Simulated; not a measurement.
# Angle-resolved view of bilayer NbS2Br2, part 2 of 3

How far below the vacuum do the levels of bilayer NbS2Br2 lie, and where along the normal do they sit?

DFT, LDA, plane-wave PAW, default files, scalar-relativistic (the session's first sound run).

So far: Starting point; Bands by layer.

## 2. Bands by layer (continued)

The intensity has structure finer than the step of the table below, so its rows give means over 1 eV, whole bins alone (the curve runs from -18.0 to 1.45 eV). Peaks (eV: height): S K-beta -4.7: 100.0; S K-beta, E along x -4.8: 115, -1.2: 81.0; S K-beta, E along y -15.7: 16.8, -5.3: 95.6; S K-beta, E along z -5.4: 97.4; S L2,3 -15.8: 86.2, -11.1: 98.9.

Shapes are the site's partial DOS without matrix elements, which overweights lines from ligand s bands. Intensity against emission energy less the core level's binding energy, zero at the valence-band maximum; means over each step; 7 of 11 lines; values in % of the unpolarised maximum:

| emission energy less the core level's binding energy (eV) | S K-beta | S K-beta, E along x | S K-beta, E along y | S K-beta, E along z | S L2,3 | Br K-beta valence | Br K-beta valence, E along x |
| --- | --- | --- | --- | --- | --- | --- | --- |
| -17 | 1.76 | 1.10 | 2.51 | 1.67 | 1.47 | 1.53 | 1.51 |
| -16 | 8.73 | 4.94 | 13.1 | 8.19 | 55.5 | 1.91 | 1.85 |
| -15 | 5.60 | 3.95 | 7.83 | 5.03 | 15.6 | 2.30 | 2.18 |
| -14 | 1.71 | 1.37 | 2.15 | 1.60 | 0.622 | 2.56 | 2.48 |
| -13 | 1.24 | 0.992 | 1.53 | 1.21 | 0.329 | 2.95 | 2.95 |
| -12 | 3.39 | 2.16 | 4.73 | 3.28 | 9.76 | 3.66 | 3.74 |
| -11 | 7.66 | 4.47 | 11.0 | 7.46 | 66.8 | 4.66 | 4.77 |
| -10 | 2.73 | 2.15 | 3.33 | 2.70 | 2.28 | 6.00 | 6.12 |
| -9 | 2.64 | 2.52 | 2.76 | 2.63 | 0.200 | 8.33 | 8.51 |
| -8 | 4.71 | 4.56 | 4.87 | 4.69 | 0.111 | 12.7 | 13.1 |
| -7 | 17.2 | 15.7 | 19.0 | 16.8 | 0.528 | 21.6 | 22.5 |
| -6 | 70.7 | 66.7 | 73.8 | 71.6 | 5.66 | 37.8 | 38.0 |
| -5 | 98.5 | 108 | 93.9 | 93.8 | 7.15 | 60.8 | 58.7 |
| -4 | 75.4 | 75.3 | 66.7 | 84.0 | 4.04 | 84.8 | 85.0 |
| -3 | 63.1 | 63.8 | 56.7 | 68.9 | 3.80 | 97.7 | 100 |
| -2 | 60.0 | 71.1 | 49.3 | 59.7 | 1.89 | 94.6 | 93.7 |
| -1 | 45.6 | 65.3 | 35.2 | 36.3 | 0.575 | 67.0 | 65.9 |
| 0 | 13.4 | 15.4 | 10.4 | 14.5 | 0.161 | 37.1 | 37.0 |

The spectra weight each projected shell by its atomic cross section (Dirac–Hartree–Slater) and angular factor, for unpolarised light with the analyser at 54.7° from the beam. Broadening, on top of any smearing of the DOS itself: a Gaussian of 0.3 eV and a Lorentzian of 0.2 eV plus 0 times the binding energy (full widths), Fermi edge at 77 K. Each atom is damped by exp[−depth/(λ cos θ)], θ = 75° from the normal, λ from the universal curve. Curves are cut 10 eV under the photon energy, above any shell that the free atom's threshold puts out of reach, or at the lower edge of the window: 10 eV at 21.2 eV, 18.1 eV at 40.8 eV, 18.1 eV at 1486.7 eV, 18.1 eV at 5414.7 eV and 18.1 eV at 5950 eV. A star in tables and legends marks shells that hold the states left over by the projection (1.0 % of the filled ones), a stand-in for orbitals that the files don't project on. Dipole terms alone, which is rough above 3 keV; no background, satellites or final-state effects.

How the area divides among the shells (%):

| shell | 21.2 eV | 40.8 eV | 1486.7 eV | 5414.7 eV | 5950 eV |
| --- | --- | --- | --- | --- | --- |
| S 3s | 0.0 | 14.7 | 16.4 | 16.9 | 16.9 |
| S 3p | 16.4 | 22.1 | 9.8 | 3.2 | 2.9 |
| Br 4s | 0.0 | 4.4 | 21.8 | 38.8 | 40.4 |
| Br 4p | 65.5 | 41.2 | 42.5 | 36.9 | 35.9 |
| Nb 4d | 18.1 | 17.4 | 9.0 | 3.2 | 2.9 |

Regions along c: top from 15.4 to 21.8 Å, middle from 10.5 to 15.3 Å.

The largest force component on a free atom is 0.091 eV/Å, so the geometry isn't quite at rest for these settings.

## 3. With PBEsol

This step: DFT, PBEsol, plane-wave PAW, default files, scalar-relativistic.

The run is repeated with PBEsol on the same cell, to see how much the levels hang on the functional.

File input.yaml:

```yaml
crystal:
  lattice:
    - [6.6243185221, 1.0e-10, 0.0]
    - [-3.271995555, 5.7598299429, 0.0]
    - [0.0, 0.0, 25.8150256442]
  atoms:
    - { symbol: S, position: [0.3159605247, 0.3159605247, 0.6902645777] }
    - { symbol: Br, position: [0.1849010368, 0.7785265834, 0.6702808677] }
    - { symbol: Br, position: [0.7785265834, 0.1849010368, 0.6702808677] }
    - { symbol: S, position: [0.5662955561, 0.5662955561, 0.6465234975] }
    - { symbol: Nb, position: [0.4217230051, 0.169664788, 0.6133027872] }
    - { symbol: Nb, position: [0.169664788, 0.4217230051, 0.6133027872] }
    - { symbol: S, position: [0.0254655869, 0.0254655869, 0.5790627163] }
    - { symbol: Br, position: [0.4072630925, 0.8161789937, 0.557296647] }
    - { symbol: Br, position: [0.8161789937, 0.4072630925, 0.557296647] }
    - { symbol: S, position: [0.2775752653, 0.2775752653, 0.5360739772] }
    - { symbol: S, position: [0.646327527, 0.646327527, 0.4639260228] }
    - { symbol: Br, position: [0.5166396998, 0.1077237986, 0.442703353] }
    - { symbol: Br, position: [0.1077237986, 0.5166396998, 0.442703353] }
    - { symbol: S, position: [0.8984372054, 0.8984372054, 0.4209372837] }
    - { symbol: Nb, position: [0.7542380043, 0.5021797872, 0.3866972128] }
    - { symbol: Nb, position: [0.5021797872, 0.7542380043, 0.3866972128] }
    - { symbol: S, position: [0.3576072362, 0.3576072362, 0.3534765025] }
    - { symbol: Br, position: [0.7390017555, 0.1453762089, 0.3297191323] }
    - { symbol: Br, position: [0.1453762089, 0.7390017555, 0.3297191323] }
    - { symbol: S, position: [0.6079422676, 0.6079422676, 0.3097354223] }
kpoints:
  mp_grid: { grid: [6, 6, 1] }
scf:
  occupations: { method: fermi_dirac, width: 0.02 }
  n_extra_bands: 26
hamiltonian:
  xc: pbesol
  pseudopotentials: { kind: paw }
output:
  forces: true
  write_potential: true
  volumetric_format: []
  eigenstates:
    kpoints:
      - [0.5, 0.0, 0.0]
      - [0.45, 0.0, 0.0]
      - [0.4, 0.0, 0.0]
      - [0.35, 0.0, 0.0]
      - [0.3, 0.0, 0.0]
      - [0.25, 0.0, 0.0]
      # [... 28 more points ...]
      - [0.0625, 0.0625, 0.0]
      - [0.03125, 0.03125, 0.0]
    e_range: [-8.0, 6.0]
    unfold:
      supercell_matrix: [[1, 0, 0], [0, 1, 0], [0, 0, 1]]
      layers:
        axis: 3
        edges: [0.154787, 0.403817, 0.405917, 0.594083, 0.596182, 0.845211]
```

On the command line:

```sh
dft run input.yaml --threads 8 --pin off --max-ram 20480MiB --backend cpu --events-out ev --progress --plain --runs-dir out
```

It took 60 s on 8 threads of Arm Neoverse V1, shared host; peak memory 4.9 GiB; 7.9 min of CPU time.

Numbers from this step:

```yaml
free_energy: -46970.4861 eV
fermi_energy: 0.9912 eV
gap_on_the_k_mesh: 1.253 eV
ionisation_potential_upper_face: 5.412 eV
upper_vacuum_level_less_the_lowest_empty_level_kohn_sham_affinity: 4.159 eV
ionisation_potential_lower_face: 5.412 eV
```

A(k,E), total over k along the path and E. Zero: valence-band maximum.

Ten even steps from '_' (0.4 eV⁻¹) to '@' (12.1 eV⁻¹), each cell a mean:
```
............................::::::::::::::..................
====------------------================--------::::::--------
******##%%%%%%%%%%####**++++++======++****####%%%%@@@@%%%%%%
**######%%%%@@@@@@@@@@@@%%%%##########**++++++**##%%%%@@@@@@
##****++++++++++++++++++****########********##**++======++++
============----------==------::::::--++++++++==++++====----
__________________________............______________________
____________________________________________________________
....................................................______..
............................................::::::::::::::..
================----====--------------------------==========
++++++++****##%%@@%%%%%%%%%%%%@@@@@@%%****++++++++++++**##%%
##%%%%%%@@@@@@@@@@@@@@@@@@@@%%******##%%%%########%%@@@@@@@@
****####**++++++++++++======++**********############**++++++
##**********++++++++**++++++++++==++++**##%%@@%%####****++++
@@@@%%**++++++++++++++******########****++++**####**++++++++
++****####****++++++++******################****######**++++
++++++++++**##%%%%%%%%%%####**************++++====++++**##%%
==========++++++++======++**************++++++++++++++++++++
++++++++====--------====----------------==++++++++++==------
....::::::----------::::::::::::::::::::........::::--------
____________________________________________________________
```
Columns: k along the path (Å⁻¹) from 0 to 2.04 (not evenly spaced); rows upwards: E (eV) from -7.06 to 4.50.

Peaks of A(k,E) at the labelled points: for each region the eleven nearest the zero at most, each over 6 % of that point's highest, and the highest may be left out; weight and spread sum the levels within three half widths or 0.3 eV, so near peaks share levels. Peaks of the spectral function, the first 40 of 132 rows:

| point | weight on | E (eV) | A (1/eV) | weight near the peak | rms spread of levels (eV) |
| --- | --- | --- | --- | --- | --- |
| S | total | -2.52 | 10.3 | 4 | 0.102 |
| S | total | -2.2 | 10.5 | 6 | 0.163 |
| S | total | -1.92 | 11.23 | 6 | 0.146 |
| S | total | -1.58 | 8.891 | 4 | 0.18 |
| S | total | -1.18 | 8.918 | 4 | 0.097 |
| S | total | -0.18 | 4.901 | 2 | 0.065 |
| S | total | -0.12 | 4.877 | 2 | 0.065 |
| S | total | 1.66 | 7.668 | 5 | 0.138 |
| S | total | 1.92 | 11.16 | 5 | 0.161 |
| S | total | 2.36 | 9.841 | 5 | 0.134 |
| S | total | 2.82 | 10.94 | 6 | 0.179 |
| S | top | -2.52 | 2.939 | 1.15 | 0.103 |
| S | top | -2.36 | 2.623 | 1.786 | 0.169 |
| S | top | -2.2 | 3.246 | 1.862 | 0.164 |
| S | top | -1.92 | 3.245 | 1.746 | 0.143 |
| S | top | -1.58 | 2.599 | 1.063 | 0.169 |
| S | top | -1.16 | 2.513 | 1.086 | 0.094 |
| S | top | -0.18 | 1.672 | 0.689 | 0.065 |
| S | top | -0.12 | 1.658 | 0.689 | 0.065 |
| S | top | 1.68 | 2.205 | 1.578 | 0.129 |
| S | top | 1.92 | 3.878 | 1.778 | 0.162 |
| S | top | 2.36 | 3.549 | 1.773 | 0.129 |
| S | middle | -2.52 | 4.338 | 1.671 | 0.099 |
| S | middle | -2.2 | 3.931 | 2.232 | 0.161 |
| S | middle | -1.9 | 4.689 | 2.462 | 0.148 |
| S | middle | -1.58 | 3.608 | 1.838 | 0.193 |
| S | middle | -1.18 | 3.828 | 1.782 | 0.1 |
| S | middle | -0.18 | 1.478 | 0.589 | 0.065 |
| S | middle | -0.12 | 1.481 | 0.589 | 0.065 |
| S | middle | 1.64 | 3.178 | 1.739 | 0.144 |
| S | middle | 1.92 | 3.175 | 1.338 | 0.155 |
| S | middle | 2.38 | 2.578 | 1.371 | 0.14 |
| S | middle | 2.56 | 2.528 | 1.739 | 0.199 |
| Γ | total | -2.84 | 11.38 | 5 | 0.107 |
| Γ | total | -2.1 | 12.52 | 7 | 0.15 |
| Γ | total | -1.8 | 11.96 | 7 | 0.181 |
| Γ | total | -1.28 | 13.7 | 6 | 0.106 |
| Γ | total | -0.28 | 5.525 | 2 | 0.05 |
| Γ | total | 1.62 | 4.967 | 2 | 0.09 |
| Γ | total | 1.96 | 8.605 | 4 | 0.144 |

The planar mean, electrostatic potential oscillates, so the rows of the table below give means over windows of 1 Å about each position, cut where the curve ends. Its maxima inside the range that stand out by 2 % of the span (Å: eV): 9.2: -5.41, 10.8: -5.65, 12.9: 3.63, 15.1: -5.65, 16.6: -5.41. Its minima: 8.6: -7.97, 10.0: -7.91, 11.3: -8.13, 14.5: -8.13, 15.8: -7.91, 17.2: -7.97.

From the valence-band maximum. Planar mean, electrostatic potential against z; means over each step:

| z (Å) | planar mean, electrostatic potential (eV) |
| --- | --- |
| 0 | 5.41 |
| 1 | 5.41 |
| 2 | 5.41 |
| 3 | 5.41 |
| 4 | 5.41 |
| 5 | 5.41 |
| 6 | 5.37 |
| 7 | 4.30 |
| 8 | -3.26 |
| 9 | -6.57 |
| 10 | -7.36 |
| 11 | -6.85 |
| 12 | -2.87 |
| 13 | 2.76 |
| 14 | -4.62 |
| 15 | -6.62 |
| 16 | -7.22 |
| 17 | -6.85 |
| 18 | -1.40 |
| 19 | 4.79 |
| 20 | 5.39 |
| 21 | 5.41 |
| 22 | 5.41 |
| 23 | 5.41 |
| 24 | 5.41 |
| 25 | 5.41 |

Levels are drawn here with a half width of 0.1 eV, so heights of A(k,E) don't compare between steps with other widths.

Side by side:

| quantity | this run | base run | difference |
| --- | --- | --- | --- |
| ionisation potential, upper face (eV) | 5.4123 | 5.6058 | -0.194 |
| upper vacuum level less the lowest empty level (Kohn–Sham affinity) (eV) | 4.1593 | 4.3842 | -0.225 |
| gap on the k-mesh (eV) | 1.2530 | 1.2217 | 0.0314 |

The two runs differ clearly in the upper vacuum level less the lowest empty level (Kohn–Sham affinity): 4.16 eV against 4.38 eV.

## 4. Maps in the surface zone

This step: DFT, LDA, plane-wave PAW, default files, scalar-relativistic.

Analysers record intensity over the zone at fixed energy, so the same weights are taken on a square grid of wave vectors.

input.yaml: that of step 3 with these lines changed.

```diff
@@ -32,3 +32,3 @@
 hamiltonian:
-  xc: pbesol
+  xc: lda
   pseudopotentials: { kind: paw }
@@ -40,12 +40,12 @@
     kpoints:
-      - [0.5, 0.0, 0.0]
-      - [0.45, 0.0, 0.0]
-      - [0.4, 0.0, 0.0]
-      - [0.35, 0.0, 0.0]
-      - [0.3, 0.0, 0.0]
-      - [0.25, 0.0, 0.0]
-      # [... 28 more points ...]
-      - [0.0625, 0.0625, 0.0]
-      - [0.03125, 0.03125, 0.0]
-    e_range: [-8.0, 6.0]
+      - [0.2872979, -0.267663, 0.0]
+      - [0.3466897, -0.2969988, 0.0]
+      - [0.4060816, -0.3263346, 0.0]
+      - [0.4654734, -0.3556704, 0.0]
+      - [-0.4751347, -0.3850063, 0.0]
+      - [-0.4157429, -0.4143421, 0.0]
+      # [... 305 more points ...]
+      - [-0.0593918, 0.0293358, 0.0]
+      - [0.0, 0.0, 0.0]
+    e_range: [-3.0, 1.5]
     unfold:
```

Wall time 6.4 min (8 threads); peak memory 14 GiB; 51 min of CPU time.

This step gave:

```yaml
free_energy: -46294.9224 eV
fermi_energy: 0.7962 eV
gap_on_the_k_mesh: 1.222 eV
ionisation_potential_upper_face: 5.606 eV
upper_vacuum_level_less_the_lowest_empty_level_kohn_sham_affinity: 4.384 eV
ionisation_potential_lower_face: 5.606 eV
```

(Continued in part 3 of 3.)

[Logs are printed without paths, hosts, clocks, repeated set-up lines and the standing remarks that a program may print on its own settings, such as how far it seeks lower states.]

[Hosts, paths, dates, database ids (printed as entryN), source tags and the programs' standing remarks are cut or masked in the printed files.]

[Maps of the electrostatic potential energy from the program leave out the sawtooth potential of an applied field or a dipole correction, so their vacuum need not be flat; work functions include it.]
